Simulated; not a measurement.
# Mg_i (4-fold void) (0) in a 96-atom cell of MgH2 (P4_2/mnm)

Aim: the structure, spin and electronic states of Mg_i (4-fold void) in MgH2 (P4_2/mnm) with charge 0. The model is a cell of 96 host atoms with 1 Mg put in.

Main program and level: unnamed code; plane-wave PAW DFT, PBE; relaxation and single points of a defect supercell.

## (1) The starting structure

The cell holds 97 atoms: 33 Mg and 64 H. Cell: a = 10.858 Å, b = 10.858 Å, c = 12.774 Å, α = 54.0°, β = 54.0°, γ = 72.1°. It derives from MgH2 (space group P4_2/mnm). Nearest the centre at fractional (0.438, 0.688, 0.562): Mg97 at 0.00 Å, H44 at 1.80 Å, H93 at 1.80 Å, H42 at 1.80 Å, H83 at 1.80 Å, Mg85 at 2.38 Å, Mg40 at 2.38 Å, Mg26 at 2.38 Å.

Screening for the image-charge correction: ε∞ = (3.95, 3.95, 4.00), ε0 = (11.34, 11.34, 8.61), computed on the host (DFPT, PBE).

The cell's shortest repeat is 10.9 Å.

## (2) Geometry, PBE

Random displacements of about 0.05 Å break the site symmetry at the start, so that the relaxation can reach a distorted minimum if there is one. Forces are taken at the zone centre alone.

q0.relax/input.yaml reads:

```yaml
crystal:
  lattice:
    - [0.0, 9.03249264, 6.02609445]
    - [9.03249264, 0.0, 6.02609445]
    - [9.03249264, 9.03249264, 0.0]
  atoms:
    - { symbol: Mg, position: [0.125, 0.125, 0.125] }
    - { symbol: Mg, position: [0.375, 0.375, 0.375] }
[... 4 atom lines left out ...]
    - { symbol: H, position: [0.22282828, 0.02717172, 0.375] }
[... 6 atom lines left out ...]
    - { symbol: Mg, position: [0.375, 0.375, 0.875] }
[... 1 atom line left out ...]
    - { symbol: Mg, position: [0.25, 0.25, 0.75] }
[... 3 atom lines left out ...]
    - { symbol: H, position: [0.47282828, 0.27717172, 0.625] }
    - { symbol: H, position: [0.0, 0.0, 0.65217172] }
    - { symbol: H, position: [0.25, 0.25, 0.90217172] }
[... 1 atom line left out ...]
    - { symbol: H, position: [0.27717172, 0.47282828, 0.625] }
[... 1 atom line left out ...]
    - { symbol: Mg, position: [0.375, 0.875, 0.375] }
    - { symbol: Mg, position: [0.0, 0.5, 0.0] }
[... 4 atom lines left out ...]
    - { symbol: H, position: [0.47282828, 0.77717172, 0.125] }
[... 1 atom line left out ...]
    - { symbol: H, position: [0.25, 0.75, 0.40217172] }
[... 2 atom lines left out ...]
    - { symbol: Mg, position: [0.125, 0.625, 0.625] }
[... 2 atom lines left out ...]
    - { symbol: Mg, position: [0.25, 0.75, 0.75] }
    - { symbol: H, position: [0.0, 0.5, 0.84782828] }
    - { symbol: H, position: [0.25, 0.75, 0.59782828] }
    - { symbol: H, position: [0.22282828, 0.52717172, 0.875] }
    - { symbol: H, position: [0.47282828, 0.77717172, 0.625] }
[... 1 atom line left out ...]
    - { symbol: H, position: [0.25, 0.75, 0.90217172] }
    - { symbol: H, position: [0.02717172, 0.72282828, 0.875] }
    - { symbol: H, position: [0.27717172, 0.97282828, 0.625] }
    - { symbol: Mg, position: [0.625, 0.125, 0.125] }
[... 3 atom lines left out ...]
    - { symbol: H, position: [0.5, 0.0, 0.34782828] }
[... 1 atom line left out ...]
    - { symbol: H, position: [0.72282828, 0.02717172, 0.375] }
[... 1 atom line left out ...]
    - { symbol: H, position: [0.5, 0.0, 0.15217172] }
[... 5 atom lines left out ...]
    - { symbol: Mg, position: [0.5, 0.0, 0.5] }
[... 2 atom lines left out ...]
    - { symbol: H, position: [0.75, 0.25, 0.59782828] }
[... 2 atom lines left out ...]
    - { symbol: H, position: [0.5, 0.0, 0.65217172] }
[... 1 atom line left out ...]
    - { symbol: H, position: [0.52717172, 0.22282828, 0.875] }
    - { symbol: H, position: [0.77717172, 0.47282828, 0.625] }
[... 1 atom line left out ...]
    - { symbol: Mg, position: [0.875, 0.875, 0.375] }
[... 1 atom line left out ...]
    - { symbol: Mg, position: [0.75, 0.75, 0.25] }
    - { symbol: H, position: [0.5, 0.5, 0.34782828] }
    - { symbol: H, position: [0.75, 0.75, 0.09782828] }
    - { symbol: H, position: [0.72282828, 0.52717172, 0.375] }
[... 2 atom lines left out ...]
    - { symbol: H, position: [0.75, 0.75, 0.40217172] }
    - { symbol: H, position: [0.52717172, 0.72282828, 0.375] }
    - { symbol: H, position: [0.77717172, 0.97282828, 0.125] }
    - { symbol: Mg, position: [0.625, 0.625, 0.625] }
[... 1 atom line left out ...]
    - { symbol: Mg, position: [0.5, 0.5, 0.5] }
[... 1 atom line left out ...]
    - { symbol: H, position: [0.5, 0.5, 0.84782828] }
    - { symbol: H, position: [0.75, 0.75, 0.59782828] }
[... 1 atom line left out ...]
    - { symbol: H, position: [0.97282828, 0.77717172, 0.625] }
    - { symbol: H, position: [0.5, 0.5, 0.65217172] }
[... 1 atom line left out ...]
    - { symbol: H, position: [0.52717172, 0.72282828, 0.875] }
[... 1 atom line left out ...]
    - { symbol: Mg, position: [0.4375, 0.6875, 0.5625] }
  host:
    repeats: [2, 2, 2]
    atoms:
      - { symbol: Mg, position: [0.25, 0.25, 0.25] }
      - { symbol: Mg, position: [0.75, 0.75, 0.75] }
      # ... 10 more atoms of the perfect host
basis:
  ecutwfc: 420
  xc_grid: 2
hamiltonian:
  xc: pbe
kpoints:
  mp_grid: { grid: [1, 1, 1] }
scf:
  occupations: { method: fixed }
  max_iter: 60
output:
  forces: true
  charged_corrections:
    epsilon: [3.95, 3.95, 4.0]
    static_epsilon: [11.34, 11.34, 8.61]
    defect_position: [0.4375, 0.6875, 0.5625]
relax:
  f_tol: 0.02
  max_steps: 80
  random_displacement: { amplitude: 0.05, seed: 229 }
checkpoint:
  write: "../q0.relax.run"
  compress: false
  write_wavefunctions: true
  write_every: 100000
```

Command:

```sh
$ dft run input.yaml --threads 4 --pin off --max-ram 6594MiB --backend cpu --events-out ev --progress --plain --runs-dir out
```

Numbers of over 12 decimals in the logs are rounded to 6 here.

Log:

```text
[... repeated set-up lines and file paths are left out, and long positions are rounded to six places ...]
Engine: dft, aarch64-unknown-linux-gnu
Pseudopotentials: kind: paw
Pseudopotential: Mg, paw, valence charge 10, recommended cutoff 420 eV (normal), Mg.paw
Pseudopotential: H, paw, valence charge 1, recommended cutoff 420 eV (normal), H.paw
Functional definition: PBE
  parameter kappa = 0.804
  parameter beta = 0.066725
  exchange = pbe_x(kappa = kappa, mu = beta*pi^2/3)
  correlation = pbe_c(beta = beta)
Crystal: 97 atoms, lattice volume = 983.289 Å³
Basis set: ecut = 420 eV, 19225 PW (Γ), exchange–correlation on 150×150×180 points (8 copies of the dense FFT grid, shifted against one another)
Bands: 294, of which v1, the nominal top of the filled ones, is band 197 counted from 1 (196 counted from 0)
Symmetry: 1 space group operations
k-points: 1
Non-local potential: Mg, projectors of the file, l = 0: 3, l = 1: 2, l = 2: 1
Non-local potential: H, projectors of the file, l = 0: 2, l = 1: 1
PAW form: soft (Blöchl's): semilocal exchange-correlation on the pseudo side does not see the compensation charge
PAW one-centre angular grid: Mg, 110 points (default); XC on 64 Gauss nodes
PAW one-centre angular grid: H, 110 points (default); XC on 64 Gauss nodes
Initial density: superposition of atomic densities (neutral atoms: chi_scale 0, normalization atom), corrected by the library's trained network
Initial wavefunctions: pseudopotential atomic-orbital guess
Functional: x = pbe(κ = 0.804, μ = 0.219515), c = pbe(β = 0.066725)
SCF iter   1: F=—  HF=-64511.847847 eV  |F-HF|=—  |Δ(HF+E_count)|=         —  Δρ=3.37e-3  dr2=2.20e-1  ethr=1.77e-3  ⟨swp⟩=6.0  Hψ=827  notcnv=0  defer=94
preconditioner: auto → Resta (q_TF=auto, 2.343 Å⁻¹)  ε∞=2.5  [insulator: Δε(μ)=0.031 eV  Ē_g=10.958 eV  n_scr=208 (ndim 8)  ℏωp=13.5 eV  f_vac=0.000  ε∞_Penn≈2.5]
SCF iter   2: F=—  HF=-64511.832823 eV  |F-HF|=—  |Δ(HF+E_count)|=   1.50e-2  Δρ=2.32e-3  dr2=1.28e-1  ethr=5.58e-5  ⟨swp⟩=3.0  Hψ=308  notcnv=0  defer=95
SCF iter   3: F=—  HF=-64511.835513 eV  |F-HF|=—  |Δ(HF+E_count)|=   2.69e-3  Δρ=2.54e-3  dr2=1.70e-1  ethr=3.24e-5  ⟨swp⟩=3.0  Hψ=256  notcnv=0  defer=95
SCF iter   4: F=—  HF=-64511.826120 eV  |F-HF|=—  |Δ(HF+E_count)|=   9.39e-3  Δρ=1.02e-3  dr2=2.14e-2  ethr=3.24e-5  ⟨swp⟩=3.0  Hψ=207  notcnv=0  defer=95
SCF iter   5: F=—  HF=-64511.825417 eV  |F-HF|=—  |Δ(HF+E_count)|=   7.04e-4  Δρ=4.69e-4  dr2=3.61e-3  ethr=5.43e-6  ⟨swp⟩=2.0  Hψ=205  notcnv=0  defer=95
SCF iter   6: F=—  HF=-64511.825878 eV  |F-HF|=—  |Δ(HF+E_count)|=   4.61e-4  Δρ=2.53e-4  dr2=1.48e-3  ethr=9.15e-7  ⟨swp⟩=2.0  Hψ=361  notcnv=0  defer=95
SCF iter   7: F=—  HF=-64511.825788 eV  |F-HF|=—  |Δ(HF+E_count)|=   8.99e-5  Δρ=6.75e-5  dr2=6.19e-5  ethr=3.75e-7  ⟨swp⟩=2.0  Hψ=250  notcnv=0  defer=95
SCF iter   8: F=-64511.825807 eV  HF=-64511.825805 eV  |F-HF|=2.15e-6  |Δ(HF+E_count)|=   1.75e-5  Δρ=2.05e-5  dr2=5.08e-6  ethr=2.54e-9  ⟨swp⟩=4.0  Hψ=960  notcnv=0
SCF 1 converged in 8 iterations: F = -64511.825807 eV  dr2 = 5.08e-6
  greatest PAW one-centre occupation: 1.000 electrons in one spin orbital (limit 2), on the Mg atom at site 96 (counted from 0), in its partial waves of l = 0
relax step   1: F+E_penalty+E_count = -64511.82580741 eV  Δ(F+E_penalty+E_count) = +0.000e0 eV  max|allowed force component| = 3.712e0 eV/Å  Δτ_max = 0.0000 Å  (8 SCF iters, dr2 threshold 1.00e-5 eV, accepted)
[... the SCF cycles and remarks between the steps are left out from here to the last step ...]
relax step   2: F+E_penalty+E_count = -64514.44365767 eV  Δ(F+E_penalty+E_count) = -2.618e0 eV  max|allowed force component| = 1.469e0 eV/Å  Δτ_max = 0.1999 Å  (5 SCF iters, dr2 threshold 1.00e-4 eV, accepted)
relax step   3: F+E_penalty+E_count = -64515.10280078 eV  Δ(F+E_penalty+E_count) = -6.591e-1 eV  max|allowed force component| = 6.455e-1 eV/Å  Δτ_max = 0.2000 Å  (6 SCF iters, dr2 threshold 1.00e-4 eV, accepted)
relax step   4: F+E_penalty+E_count = -64515.29076079 eV  Δ(F+E_penalty+E_count) = -1.880e-1 eV  max|allowed force component| = 2.722e-1 eV/Å  Δτ_max = 0.2000 Å  (5 SCF iters, dr2 threshold 6.52e-5 eV, accepted)
relax step   5: F+E_penalty+E_count = -64515.37431870 eV  Δ(F+E_penalty+E_count) = -8.356e-2 eV  max|allowed force component| = 2.124e-1 eV/Å  Δτ_max = 0.2000 Å  (5 SCF iters, dr2 threshold 1.32e-5 eV, accepted)
relax step   6: F+E_penalty+E_count = -64515.42374641 eV  Δ(F+E_penalty+E_count) = -4.943e-2 eV  max|allowed force component| = 9.527e-2 eV/Å  Δτ_max = 0.1950 Å  (5 SCF iters, dr2 threshold 8.02e-6 eV, accepted)
relax step   7: F+E_penalty+E_count = -64515.43815531 eV  Δ(F+E_penalty+E_count) = -1.441e-2 eV  max|allowed force component| = 5.064e-2 eV/Å  Δτ_max = 0.0878 Å  (6 SCF iters, dr2 threshold 1.83e-6 eV, accepted)
relax step   8: F+E_penalty+E_count = -64515.44032302 eV  Δ(F+E_penalty+E_count) = -2.168e-3 eV  max|allowed force component| = 2.647e-2 eV/Å  Δτ_max = 0.0196 Å  (5 SCF iters, dr2 threshold 5.16e-7 eV, accepted)
relax step   9: F+E_penalty+E_count = -64515.44089406 eV  Δ(F+E_penalty+E_count) = -5.710e-4 eV  max|allowed force component| = 5.428e-2 eV/Å  Δτ_max = 0.0164 Å  (6 SCF iters, accepted)
relax step  10: F+E_penalty+E_count = -64515.44212717 eV  Δ(F+E_penalty+E_count) = -1.233e-3 eV  max|allowed force component| = 8.534e-3 eV/Å  Δτ_max = 0.0109 Å  (4 SCF iters, dr2 threshold 8.05e-7 eV, accepted)
iter 1 solved again at ethr=1.56e-10 eV; its pass at ethr=3.10e-3 eV (dr2=6.13e-7 eV) is discarded
SCF iter   1: F=—  HF=-64515.442125 eV  |F-HF|=—  |Δ(HF+E_count)|=         —  Δρ=8.11e-6  dr2=6.14e-7  ethr=1.56e-10  ⟨swp⟩=1.0  Hψ=666  notcnv=0  defer=93
SCF iter   2: F=—  HF=-64515.442127 eV  |F-HF|=—  |Δ(HF+E_count)|=   2.42e-6  Δρ=4.88e-6  dr2=2.13e-7  ethr=1.56e-10  ⟨swp⟩=2.0  Hψ=396  notcnv=0  defer=93
SCF iter   3: F=-64515.442127 eV  HF=-64515.442127 eV  |F-HF|=1.02e-8  |Δ(HF+E_count)|=   1.23e-7  Δρ=1.70e-6  dr2=3.76e-8  ethr=2.54e-11  ⟨swp⟩=4.0  Hψ=693  notcnv=0
SCF 11 converged in 3 iterations: F = -64515.442127 eV  dr2 = 3.76e-8
relax step  11: F+E_penalty+E_count = -64515.44212729 eV  Δ(F+E_penalty+E_count) = -1.221e-7 eV  max|allowed force component| = 8.523e-3 eV/Å  Δτ_max = 0.0000 Å  (3 SCF iters, accepted)
NSCF: frozen V_eff on 1 k-points
the band table was solved once a step of the walk had ended and its energy, with any forces and stress, was formed, with the checks that follow a solve (1322 applications of the Hamiltonian). They found nothing against the state; [...]
SCF converged after 3 iterations
Free energy (F): -64515.442127 eV
Harris-Foulkes:  -64515.442127 eV  (|F-HF|=1.02e-8)
Internal energy: -64515.442127 eV  (E = F + TS)
E sigma→0 (E₀):  -64515.442127 eV
Fermi energy:    5.685826 eV
--- Per-component energies (eV) ---
  E_band       = -12316.039274
  E_kinetic    = 3407.564191
  E_local      = -56715.763745  (includes V_loc(G=0)·N_el)
  E_nonlocal   = 3235.892870
  E_hartree    = 20357.947828
  E_xc         = -1552.688109
  E_vxc        = -2004.415925  (∫ρ·V_xc dr)
  E_paw        = -9677.264451  (= ΣΔE_a)
  E_vpaw       = -955.131496  (= ΣTr[D̂ρ^β])
  E_aug_tail   = -0.082104  (compensation charges beyond the density's cutoff)
  E_ewald      = -23571.048606
  E_smearing   = -0.000000  (= −TS)
  E_closure    = -0.000000  (closes the sum)
  Σ components = -64515.442127   (vs F -64515.442127, Δ=0.00e0)
--- Forces (eV/Å), atoms counted from 1 ---
  atom   1  Mg     0.00114460     0.00258473    -0.00051260
  atom   2  Mg     0.00219695    -0.00195920    -0.00165008
  [... 23 atoms left out ...]
  atom  26  Mg    -0.00104667    -0.00134766    -0.00061516
  [... 13 atoms left out ...]
  atom  40  Mg     0.00333805     0.00110522    -0.00314767
  [... 1 atom left out ...]
  atom  42  H     -0.00428309     0.00604270    -0.00042333
  atom  43  H     -0.00317358    -0.00243717     0.00358017
  atom  44  H      0.00349095    -0.00068616    -0.00269781
  [... 38 atoms left out ...]
  atom  83  H     -0.00149401     0.00144028    -0.00301263
  [... 1 atom left out ...]
  atom  85  Mg     0.00131943    -0.00174902    -0.00196086
  [... 1 atom left out ...]
  atom  87  Mg    -0.00301967    -0.00083754    -0.00261182
  [... 5 atoms left out ...]
  atom  93  H      0.00321976    -0.00728268    -0.00031621
  [... 3 atoms left out ...]
  atom  97  Mg    -0.00047155    -0.00065186     0.00199728
  max |Σ_I F_I| component: 7.29e-5 eV/Å
--- Band table (eV) ---
  k-point 0: bands = ["-71.8256", "-71.8247", "-71.6651", "-71.6329", [... 286 left out ...] "12.9078", "12.9730", "12.9955", "13.0147"]
--- Relaxed structure (11 steps of the walk, 11 accepted, 0 SCFs on fresh bases) ---
  F+E_penalty+E_count = -64515.44212729 eV   max|allowed force component| = 8.523e-3 eV/Å
  atoms:
    - { symbol: Mg, position: [0.123798, 0.127374, 0.126186] }
    - { symbol: Mg, position: [0.372088, 0.376415, 0.372671] }
    [... 23 atoms left out ...]
    - { symbol: Mg, position: [0.357596, 0.896123, 0.337635] }
    [... 13 atoms left out ...]
    - { symbol: Mg, position: [0.231945, 0.758492, 0.766417] }
    [... 1 atom left out ...]
    - { symbol: H, position: [0.274814, 0.751800, 0.588351] }
    - { symbol: H, position: [0.222180, 0.531185, 0.873258] }
    - { symbol: H, position: [0.472664, 0.777048, 0.642122] }
    [... 38 atoms left out ...]
    - { symbol: H, position: [0.527276, 0.722513, 0.358571] }
    [... 1 atom left out ...]
    - { symbol: Mg, position: [0.646309, 0.607358, 0.659357] }
    [... 1 atom left out ...]
    - { symbol: Mg, position: [0.508633, 0.481758, 0.493567] }
    [... 5 atoms left out ...]
    - { symbol: H, position: [0.501990, 0.524568, 0.635495] }
    [... 3 atoms left out ...]
    - { symbol: Mg, position: [0.497333, 0.747026, 0.503076] }
```

The job ended after 42 s (4 threads of Arm Neoverse V2, shared host; peak memory 1.2 GiB; 2.6 min of CPU time).

Relaxation path:

```tsv
step	energy less that of the first step (eV)	largest force component (eV/Å)
1	0.0000	3.7119
2	-2.6179	1.4687
3	-3.2770	0.6455
4	-3.4650	0.2722
5	-3.5485	0.2124
6	-3.5979	0.0953
7	-3.6123	0.0506
8	-3.6145	0.0265
9	-3.6151	0.0543
10	-3.6163	0.0085
11	-3.6163	0.0085
```

The atoms that moved most (Å, from the sites as typed, ahead of the random displacement, the mean shift of all atoms taken out):

```tsv
atom	dx	dy	dz	length
Mg97	0.000	0.001	0.715	0.715
Mg85	0.150	0.500	0.018	0.523
Mg26	-0.148	-0.497	0.018	0.519
H53	-0.118	0.110	-0.212	0.267
H82	0.119	-0.110	-0.212	0.267
Mg87	-0.224	0.017	-0.062	0.233
Mg40	0.224	-0.017	-0.062	0.233
H42	-0.071	0.136	0.156	0.219
```

The largest force component ends at 0.0085 eV/Å, within the tolerance of 0.02 eV/Å. The energy fell by 3.62 eV, counted from the randomly displaced start.

Neighbours of Mg97 at the end:

```tsv
atom	distance (Å)
H44	1.844
H83	1.845
H93	1.979
H42	1.980
H82	1.989
H53	1.991
Mg26	2.761
Mg85	2.762
```

(Part 1 of 2 ends here.)

[Logs are printed without paths, hosts, clocks, repeated set-up lines and the standing remarks that a program may print on its own settings, such as how far it seeks lower states.]

[Hosts, paths, dates, database ids (printed as entryN), source tags and the programs' standing remarks are cut or masked in the printed files.]

[A defect's name tells the site on which it was built; relaxed atoms can leave that site.]

[For some hosts the program warned that the k-mesh of the response run may be too coarse for force constants and the static dielectric constant; such warnings are not shown here.]
